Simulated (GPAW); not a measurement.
# CaS (Oldhamite): optical spectrum from first principles

Wanted: where CaS (Oldhamite) starts to absorb, how strongly, and its refractive index. The cell comes from an older database entry, whose edges can differ from later determinations, mostly by under a per cent.

Calculated with GPAW 26.7.0; DFT, RPBE, plane-wave PAW (GPAW data sets), scalar-relativistic, RPA, optical limit.

The database entry behind the starting cell differs from later determinations by our own check (0.1 to 0.3 % short, probably kX units), so it need not match the best structure at ambient conditions.

### Step 1. Set-up

The structure is cubic, space group Fm-3m (No. 225). Conventional cell: a = 5.686 Å, b = 5.686 Å, c = 5.686 Å, α = 90.00°, β = 90.00°, γ = 90.00°. Nearest to Ca lie 6 S at 2.84 Å. Nearest to S lie 6 Ca at 2.84 Å. Farther neighbours and most contacts between anions are not listed.

### Step 2. Ground state

First the ground state: is it a metal or has it a gap?

This step: DFT, RPBE, plane-wave PAW (GPAW data sets), scalar-relativistic, ground state (GPAW 26.7.0).

gs.py reads:

```python
from ase import Atoms
from ase.dft.bandgap import bandgap
from gpaw import GPAW, PW, FermiDirac

atoms = Atoms(['Ca', 'S'],
              cell=[[0.000000000000, 2.843000000000, 2.843000000000],
                    [2.843000000000, 0.000000000000, 2.843000000000],
                    [2.843000000000, 2.843000000000, 0.000000000000]],
              scaled_positions=[[0.000000000000, 0.000000000000, 0.000000000000],
                                [0.500000000000, 0.500000000000, 0.500000000000]],
              pbc=[True, True, True])
atoms.calc = GPAW(mode=PW(400), xc='RPBE', kpts={'size': (7, 7, 7), 'gamma': True},
                  occupations=FermiDirac(0.05), maxiter=150, txt='gs.txt')
print('energy (eV)', atoms.get_potential_energy())
print('Fermi level (eV)', atoms.calc.get_fermi_level())
print('valence electrons', atoms.calc.get_number_of_electrons())
print('gap (eV)', bandgap(atoms.calc, output=None)[0])
print('direct gap (eV)', bandgap(atoms.calc, direct=True, output=None)[0])
atoms.calc.write('gs.gpw')
```

On the command line:

```sh
$ OMP_NUM_THREADS=1 python gs.py
```

Numbers of over 12 decimals in the logs are rounded to 6 here.

The log of the run:

```text
__  _  _
 | _ |_)|_||  |
 |__||  | ||/\| - 26.7.0

Versions:
  Python: 3.12.14
  ASE:    3.29.0
  Numpy:  2.5.5
  Scipy:  1.18.1
  Libxc:  7.0.0

Input parameters:
  mode=PW(ecut=400.0),
  kpts=MonkhorstPack(size=(7, 7, 7), gamma=True),
  maxiter=150,
  occupations=Occupations(name='fermi-dirac', width=0.05, fixmagmom=False),
  xc=XC(name='RPBE')

Diagonalizing LCAO Hamiltonian
Converting LCAO to pw mode

                S

       Ca

Atoms  # Å, Bohr magnetons
|   | symbol |        x |        y |        z |    initial magnetic moments |
| 0 |     Ca | 0.000000 | 0.000000 | 0.000000 | ( 0.0000,  0.0000,  0.0000) |
| 1 |      S | 2.843000 | 2.843000 | 2.843000 | ( 0.0000,  0.0000,  0.0000) |

Unit cell  # Å
| periodic |        x |        y |        z |  lengths |    angles |
|      yes | 0.000000 | 2.843000 | 2.843000 | 4.020609 | 60.000000 |
|      yes | 2.843000 | 0.000000 | 2.843000 | 4.020609 | 60.000000 |
|      yes | 2.843000 | 2.843000 | 0.000000 | 4.020609 | 60.000000 |

Number of symmetries: 48
Symmetry operations  # r_c * U_cc + t_c -> r_c
|    | kind |            matrix            |
|  0 |  σ   |  1, 0, 0,  1, 0,-1,  1,-1, 0 |
|  1 |  C2  |  1, 0, 0,  1,-1, 0,  1, 0,-1 |
|  2 |  E   |  1, 0, 0,  0, 1, 0,  0, 0, 1 |
|  3 |  σ   |  1, 0, 0,  0, 0, 1,  0, 1, 0 |
|  4 |  C4  |  1, 0,-1,  1, 0, 0,  1,-1, 0 |
|  5 |  S6  |  1, 0,-1,  1,-1, 0,  1, 0, 0 |
|  6 |  σ   |  1, 0,-1,  0, 1,-1,  0, 0,-1 |
|  7 |  C3  |  1, 0,-1,  0, 0,-1,  0, 1,-1 |
|  8 |  S6  |  1,-1, 0,  1, 0, 0,  1, 0,-1 |
|  9 |  C4  |  1,-1, 0,  1, 0,-1,  1, 0, 0 |
| 10 |  C3  |  1,-1, 0,  0,-1, 1,  0,-1, 0 |
| 11 |  σ   |  1,-1, 0,  0,-1, 0,  0,-1, 1 |
| 12 |  σ   |  0, 1, 0,  1, 0, 0,  0, 0, 1 |
| 13 |  C4  |  0, 1, 0,  0, 1,-1, -1, 1, 0 |
| 14 |  C3  |  0, 1, 0,  0, 0, 1,  1, 0, 0 |
| 15 |  S6  |  0, 1, 0, -1, 1, 0,  0, 1,-1 |
| 16 |  C2  |  0, 1,-1,  1, 0,-1,  0, 0,-1 |
| 17 |  σ   |  0, 1,-1,  0, 1, 0, -1, 1, 0 |
| 18 |  S4  |  0, 1,-1,  0, 0,-1,  1, 0,-1 |
| 19 |  C4  |  0, 1,-1, -1, 1, 0,  0, 1, 0 |
| 20 |  C3  |  0, 0, 1,  1, 0, 0,  0, 1, 0 |
| 21 |  σ   |  0, 0, 1,  0, 1, 0,  1, 0, 0 |
| 22 |  S6  |  0, 0, 1,  0,-1, 1, -1, 0, 1 |
| 23 |  C4  |  0, 0, 1, -1, 0, 1,  0,-1, 1 |
| 24 |  S4  |  0, 0,-1,  1, 0,-1,  0, 1,-1 |
| 25 |  C3  |  0, 0,-1,  0, 1,-1,  1, 0,-1 |
| 26 |  C2  |  0, 0,-1,  0,-1, 0, -1, 0, 0 |
| 27 |  S6  |  0, 0,-1, -1, 0, 0,  0,-1, 0 |
| 28 |  S4  |  0,-1, 1,  1,-1, 0,  0,-1, 0 |
| 29 |  C4  |  0,-1, 1,  0, 0, 1, -1, 0, 1 |
| 30 |  C2  |  0,-1, 1,  0,-1, 0,  1,-1, 0 |
| 31 |  σ   |  0,-1, 1, -1, 0, 1,  0, 0, 1 |
| 32 |  C3  |  0,-1, 0,  1,-1, 0,  0,-1, 1 |
| 33 |  S6  |  0,-1, 0,  0, 0,-1, -1, 0, 0 |
| 34 |  S4  |  0,-1, 0,  0,-1, 1,  1,-1, 0 |
| 35 |  C2  |  0,-1, 0, -1, 0, 0,  0, 0,-1 |
| 36 |  C2  | -1, 1, 0,  0, 1, 0,  0, 1,-1 |
| 37 |  S6  | -1, 1, 0,  0, 1,-1,  0, 1, 0 |
| 38 |  S4  | -1, 1, 0, -1, 0, 1, -1, 0, 0 |
| 39 |  C3  | -1, 1, 0, -1, 0, 0, -1, 0, 1 |
| 40 |  S6  | -1, 0, 1,  0, 0, 1,  0,-1, 1 |
| 41 |  C2  | -1, 0, 1,  0,-1, 1,  0, 0, 1 |
| 42 |  C3  | -1, 0, 1, -1, 1, 0, -1, 0, 0 |
| 43 |  S4  | -1, 0, 1, -1, 0, 0, -1, 1, 0 |
| 44 |  C2  | -1, 0, 0,  0, 0,-1,  0,-1, 0 |
| 45 |  i   | -1, 0, 0,  0,-1, 0,  0, 0,-1 |
| 46 |  σ   | -1, 0, 0, -1, 1, 0, -1, 0, 1 |
| 47 |  C2  | -1, 0, 0, -1, 0, 1, -1, 1, 0 |

BZ-sampling:
  Number of BZ points: 343
  Number of IBZ points: 20

  Monkhorst-Pack size: [7, 7, 7]
  Monkhorst-Pack shift: [0, 0, 0]

K-points  # in reciprocal-cell coordinates
|     |                                coordinates |     weight |
|   0 | (  0.00000000,   0.00000000,   0.00000000) | 0.00291545 |
|   1 | (  0.14285714,   0.14285714,   0.00000000) | 0.01749271 |
|   2 | (  0.14285714,   0.14285714,   0.14285714) | 0.02332362 |
|   3 | (  0.28571429,   0.14285714,   0.14285714) | 0.03498542 |
|   4 | (  0.28571429,   0.28571429,   0.00000000) | 0.01749271 |
|   5 | (  0.28571429,   0.28571429,   0.14285714) | 0.06997085 |
|   6 | (  0.28571429,   0.28571429,   0.28571429) | 0.02332362 |
|   7 | (  0.42857143,  -0.28571429,  -0.28571429) | 0.03498542 |
|   8 | (  0.42857143,   0.28571429,  -0.42857143) | 0.13994169 |
|   9 | (  0.42857143,   0.28571429,  -0.28571429) | 0.06997085 |
| ... |                                            |            |
|  19 | (  0.42857143,   0.42857143,   0.42857143) | 0.02332362 |

Plane wave coefficients: 869
Cutoff: 400.0 eV

Spin-components: 1 (collinear spins)
Bands:           9
Projectors:      10
Spin-degeneracy: 2
Datatype:        complex128

Parallelization:
  kpt:    1
  domain: 1
  band:   1

Density:
  Valence electrons: 16.0
  Components: 1
  Grid points: [20 20 20]
  Charge: 0.0  # |e|

Potential:
  Grid points: [20 20 20]

species:
  Ca:
    name:    Calcium
    id:
    Z:       20.0
    valence: 10
    core:    10
    charge:  0.0  # [|e|]
    compensation charges:
      type: gauss
      rc: 0.37  # [Å]
      lmax: 2
    cutoffs:
      filter: 2.10  # [Å]
      core: 1.17  # [Å]
    projectors
    | kind |    occ | energy [eV] | rcut [Å] |
    |   3s |  2.000 |     -47.195 |    1.175 |
    |   4s |  2.000 |      -3.734 |    1.175 |
    |   3p |  6.000 |     -28.058 |    1.154 |
    |    p |        |      -0.847 |    1.154 |
    |    d |        |       0.000 |    0.937 |

    Using partial waves for Ca as LCAO basis

  S:
    name:    Sulfur
    id:
    Z:       16.0
    valence: 6
    core:    10
    charge:  0.0  # [|e|]
    compensation charges:
      type: gauss
      rc: 0.24  # [Å]
      lmax: 2
    cutoffs:
      filter: 1.77  # [Å]
      core: 1.66  # [Å]
    projectors
    | kind |    occ | energy [eV] | rcut [Å] |
    |   3s |  2.000 |     -17.247 |    0.974 |
    |   3p |  4.000 |      -6.991 |    0.979 |
    |    s |        |       9.964 |    0.974 |
    |    p |        |      20.220 |    0.979 |
    |    d |        |       0.000 |    0.900 |

    Using partial waves for S as LCAO basis

Reference energy: -29376.810471  # eV

eigensolver:
  PPCG
  Converge bands: occupied
  niter=2

density mixing:
  MSR1-Mixer
  Pratt-step length: 0.05
  Maximum mixing coefficient: 0.75
  Old densities: 10
  SVD Regularization: 0.005
  Good broyden scale: 1.0
  Trust region scale: 1.0
  Backstep threshold: 4.0
  History deletion threshold: 6.0
  Fourier metric: weight=20.0, sigma=0.015

occupation numbers:
  Fermi-Dirac:
    width: 0.0500  # eV

poisson solver:
  ecut: 3200.0  # eV

xc functional:
  name: RPBE with 2 nearest neighbor stencil

convergence criteria:
- Maximum [total energy] change in last 3 cyles: 0.0005 eV / valence electron
- Maximum integral of absolute [dens]ity change: 0.0001 electrons / valence electron
- Maximum integral of absolute [eigenst]ate change: 4e-08 eV^2 / valence electron
maximum number of iterations: 150

SCF iterations
|iter     |      energy | eigst |  dens |
|iter:   1||   -9.845570 | +0.10 |       |
|iter:   2||   -9.870675 | -1.32 | -1.16 |
|iter:   3||   -9.863757 | -1.19 | -1.19 |
|iter:   4||   -9.803927 | -2.20 | -1.47 |
|iter:   5||   -9.817315 | -3.08 | -1.75 |
|iter:   6||   -9.818353 | -4.03 | -2.36 |
|iter:   7||   -9.818396c| -4.77 | -3.17 |
|iter:   8||   -9.818407c| -6.24 | -3.51 |
|iter:   9||   -9.818407c| -7.36 | -4.22c|
|iter:  10||   -9.818407c| -7.58c| -4.87c|

Converged in 10 steps
SCF loop duration: 2.862 s (0.286 s/step)
Energy contributions relative to reference atoms: (reference = -29376.810471)

Energy contributions:
  Kinetic:          12.726250
  Coulomb:         -10.293620
  Zero:             -0.533049
  External:          0.000000
  Xc:              -11.717988
  Entropy:          -0.000000
  Spinorbit:         0.000000
  ----------------------------
  Free energy:      -9.818407
  Extrapolated:     -9.818407

dipole moment: (-18.768664, -18.768664, -18.768664)  # |e|*Ang

Fermi level: 5.920
Eigenvalues  # (at kpt = [0.000, 0.000, 0.000])
| band index |      eig [eV] | occ [0-2] |
|          0 |       -34.973 |     2.000 |
|          1 |       -15.921 |     2.000 |
|          2 |       -15.921 |     2.000 |
|          3 |       -15.921 |     2.000 |
|          4 |        -6.984 |     2.000 |
|          5 |         4.332 |     2.000 |
|          6 |         4.332 |     2.000 |
|          7 |         4.332 |     2.000 |
|          8 |         8.711 |     0.000 |

Gap: 3.006 eV
Transition (v -> c):
  (s=0, k=0, n=7, [0.00, 0.00, 0.00]) -> (s=0, k=15, n=8, [0.43, 0.43, -0.14])
Direct/indirect transitions are different
Direct gap: 3.891 eV
Transition at: (s=0, k=15, n=7, [0.43, 0.43, -0.14])

--- standard output ---
energy (eV) -9.818407
Fermi level (eV) 5.920228
valence electrons 16.0
gap (eV) 3.006141
direct gap (eV) 3.891254
```

Wall time 4.3 s (1 thread of Arm Neoverse V1, shared host); peak memory 0.15 GiB.

Numbers from this step:

* energy: -9.818 eV
* Fermi energy: 5.920 eV
* gap on the k-mesh: 3.006 eV
* direct gap on the mesh: 3.891 eV
* electrons: 16

There is a gap, 3.01 eV on this mesh (points off the mesh can give less), so no carriers' term is needed.

### Step 3. Bands for the response

The response needs many more empty bands than the density does.

This step: DFT, RPBE, plane-wave PAW (GPAW data sets), scalar-relativistic, bands at fixed density (GPAW 26.7.0).

nscf.py reads:

```python
from ase.dft.bandgap import bandgap
from gpaw import GPAW, FermiDirac

calc = GPAW('gs.gpw').fixed_density(kpts={'size': (16, 16, 16), 'gamma': True}, nbands=38, convergence={'bands': 32},
                                    occupations=FermiDirac(0.001), txt='nscf.txt')
print('gap (eV)', bandgap(calc, output=None)[0])
print('direct gap (eV)', bandgap(calc, direct=True, output=None)[0])
print('top band over the Fermi level (eV)', min(calc.get_eigenvalues(kpt=k)[31] for k in range(len(calc.get_ibz_k_points()))) - calc.get_fermi_level())
calc.write('full.gpw', mode='all')
```

On the command line:

```sh
$ OMP_NUM_THREADS=1 python nscf.py
```

The log of the run:

```text
Diagonalizing LCAO Hamiltonian
Converting LCAO to pw mode
convergence criteria:
- Maximum integral of absolute [eigenst]ate change: 4e-08 eV^2 / valence electron
maximum number of iterations: 150

SCF iterations
|iter     |      energy | eigst |  dens |
|iter:   1||             | +3.47 |       |
|iter:   2||             | +1.82 |       |
|iter:   3||             | +0.20 |       |
|iter:   4||             | -0.81 |       |
|iter:   5||             | -1.98 |       |
|iter:   6||             | -3.03 |       |
|iter:   7||             | -4.06 |       |
|iter:   8||             | -5.01 |       |
|iter:   9||             | -5.93 |       |
|iter:  10||             | -6.60 |       |
|iter:  11||             | -7.21 |       |
|iter:  12||             | -7.71c|       |
SCF steps: 12
  __  _  _
 | _ |_)|_||  |
 |__||  | ||/\| - 26.7.0

Versions:
  Python: 3.12.14
  ASE:    3.29.0
  Numpy:  2.5.5
  Scipy:  1.18.1
  Libxc:  7.0.0

Input parameters:
  mode=PW(ecut=400.0),
  convergence={'bands': 32},
  gpts=array([20, 20, 20]),
  kpts=MonkhorstPack(size=(16, 16, 16), gamma=True),
  maxiter=150,
  nbands=38,
  occupations=Occupations(name='fermi-dirac', width=0.001, fixmagmom=False),
  parallel={},
  xc=XC(name='RPBE')

--- standard output ---
gap (eV) 2.497014
direct gap (eV) 3.298585
top band over the Fermi level (eV) 25.783176
```

Wall time 81 s (1 thread); peak memory 0.24 GiB.

Numbers from this step:

- gap on the k-mesh: 2.497 eV
- direct gap on the mesh: 3.299 eV

### Step 4. Dielectric function, RPA

Transitions between filled and empty bands, summed over the zone, give the optical response, so mesh, band count and broadening shape it.

The induced potential is part of this response.

This step: DFT, RPBE, plane-wave PAW (GPAW data sets), scalar-relativistic, RPA, optical limit (GPAW 26.7.0).

df.py reads:

```python
from gpaw.response.df import DielectricFunction

df = DielectricFunction('full.gpw', frequencies={'type': 'nonlinear', 'domega0': 0.03, 'omega2': 8},
                        ecut=30,
                        eta=0.15,
                        nbands=32,
                        txt='df.txt')
for direction in ['x']:
    df.get_dielectric_function(xc='RPA', direction=direction, filename=f'df_{direction}.csv')
```

On the command line:

```sh
$ OMP_NUM_THREADS=1 python df.py
```

The log of the run:

```text
Using integrator: PointIntegrator
NonLinearFrequencyDescriptor(from 0.000 to 70.925 eV, 507 points)
Nonperiodic BCs:  [False False False]
Using integrator: PointIntegrator
NonLinearFrequencyDescriptor(from 0.000 to 70.925 eV, 507 points)
Nonperiodic BCs:  [False False False]

Calculating chi0 body with:
    Ground state adapter containing:
    Number of spins: 1
    Number of kpoints: 4096
    Number of irreducible kpoints: 145
    Number of completely occupied states: 8
    Number of partially occupied states: 8

    Linear response parametrization:
    q_c: [0.0, 0.0, 0.0]
    Number of frequency points: 507
    Planewave cutoff: 30.0
    Number of bands: 32
    Number of planewaves: 15
    Broadening (eta): 0.15

Integrating chi0 body.

Symmetries of q_c:
    Direct symmetries (Uq -> q): 48
    Indirect symmetries (TUq -> q): 0
In total 48 allowed symmetries.

145 groups of equivalent kpoints. 96.4599609375% reduction.

Integral kind: spectral function

Calculating chi0 optical extensions with:
    Ground state adapter containing:
    Number of spins: 1
    Number of kpoints: 4096
    Number of irreducible kpoints: 145
    Number of completely occupied states: 8
    Number of partially occupied states: 8

    Linear response parametrization:
    Number of frequency points: 507
    Planewave cutoff: 30.0
    Number of bands: 32
    Number of planewaves: 15
    Broadening (eta): 0.15
Integrating chi0 head and wings.

Symmetries of q_c:
    Direct symmetries (Uq -> q): 48
    Indirect symmetries (TUq -> q): 0
In total 48 allowed symmetries.

145 groups of equivalent kpoints. 96.4599609375% reduction.

Integral kind: spectral function wings
```

Run time: 12 s. Hardware: 1 thread; peak memory 0.23 GiB.

Read-outs, printed or worked out from the files:

- electronic dielectric constant ε∞, mean over x, y and z (by symmetry where fewer were run): 4.543
- main peak of Im epsilon, first axis: 6.257 eV

[end of part 1 of 2]

[Machine, clock and banner lines and Python warnings are left out of the logs.]

[Logs are printed without paths, hosts, clocks, repeated set-up lines and the standing remarks that a program may print on its own settings, such as how far it seeks lower states.]

[Hosts, paths, dates, database ids (printed as entryN), source tags and the programs' standing remarks are cut or masked in the printed files.]
